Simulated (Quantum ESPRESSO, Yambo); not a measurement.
In doubt: a PseudoDojo file used here is known to give poor structures and forces, which bears on pressures, cells, forces and phonons.

Related calculations, starting from CuCl (Nantokite).

The database entry behind the starting cell differs from later determinations by our own check (0.1 to 0.3 % short, probably kX units), so it need not match the best structure at ambient conditions.

```
Cu Cl
1.0
     0.00000    2.70285    2.70285
     2.70285    0.00000    2.70285
     2.70285    2.70285    0.00000
Cu Cl
1 1
Direct
  0.00000 0.00000 0.00000
  0.25000 0.25000 0.25000
```

The cell and positions come from the Crystallography Open Database and are kept as given unless a step says otherwise.

G0W0 on PBE (4×4×4 mesh, Godby-Needs plasmon pole) with the screening cutoff raised and the other setting held. Program: Yambo 5.3.0.

| run | 1000 × cutoff^(−3/2) (eV^(−3/2)) | G0W0 gap (eV) |
| --- | --- | --- |
| 130 bands, screening to 442.2 eV | 0.1075 | 1.093 |
| 130 bands, screening to 285.7 eV | 0.2071 | 1.110 |
| 130 bands, screening to 142.9 eV | 0.5854 | 1.174 |
| 130 bands, screening to 88.4 eV | 1.203 | 1.335 |

Q: Fit the values against 1000 × cutoff^(−3/2) by a straight line and predict the withheld run, 130 bands, screening to 353.7 eV (1000 × cutoff^(−3/2) = 0.1503). How good is the prediction?

Least squares: the means are x = 0.5258 and y = 1.178 eV; Σ(x − x̄)(y − ȳ) = 0.163 and Σ(x − x̄)² = 0.7389, so the slope is 0.2206.

G0W0: 1.062 +0.2206 x eV, with an r.m.s. residual of 0.010 eV. It predicts 1.095 eV; the run gave 1.096 eV, a miss of +0.001 eV, 0 % of the range of the series. The prediction is good.

With all rows in place the slope between neighbours lies between +0.06315 and +0.2604, so the series is no line and its intercept is not to be trusted; the two rows nearest to it give 1.086 eV.

Bands and cutoff are coupled, so one setting never gives the basis limit.

Limits: not at the basis limit; d shell near the gap, gap tends to lie low; coarse k mesh.

Measured cost of this study's runs, whether or not they are used above (PBE, CuCl, 2 atoms, cutoff 84 Ry), all on 4 MPI ranks of Arm Neoverse V1, shared host:

| program | run | k-mesh | bands | wall time |
| --- | --- | --- | --- | --- |
| Quantum ESPRESSO's pw.x | SCF | 6×6×6 | – | 7.3 s |
| Quantum ESPRESSO's pw.x | states at fixed density | 4×4×4 | 478 | 67 s |

Each time is that of one step. Some steps read the files of earlier runs, which need not all be listed here.

[Paths, hosts, dates, memory and timing lines, banners, echoed tables and standing remarks are left out of the program output.]

[Logs are printed without paths, hosts, clocks, repeated set-up lines and the standing remarks that a program may print on its own settings, such as how far it seeks lower states.]

[Runs of the session that timed out or met a known fault of the program may be left out.]

[Hosts, paths, dates, database ids (printed as entryN), source tags and the programs' standing remarks are cut or masked in the printed files.]

[This study's Quantum ESPRESSO runs used version 7.5.]
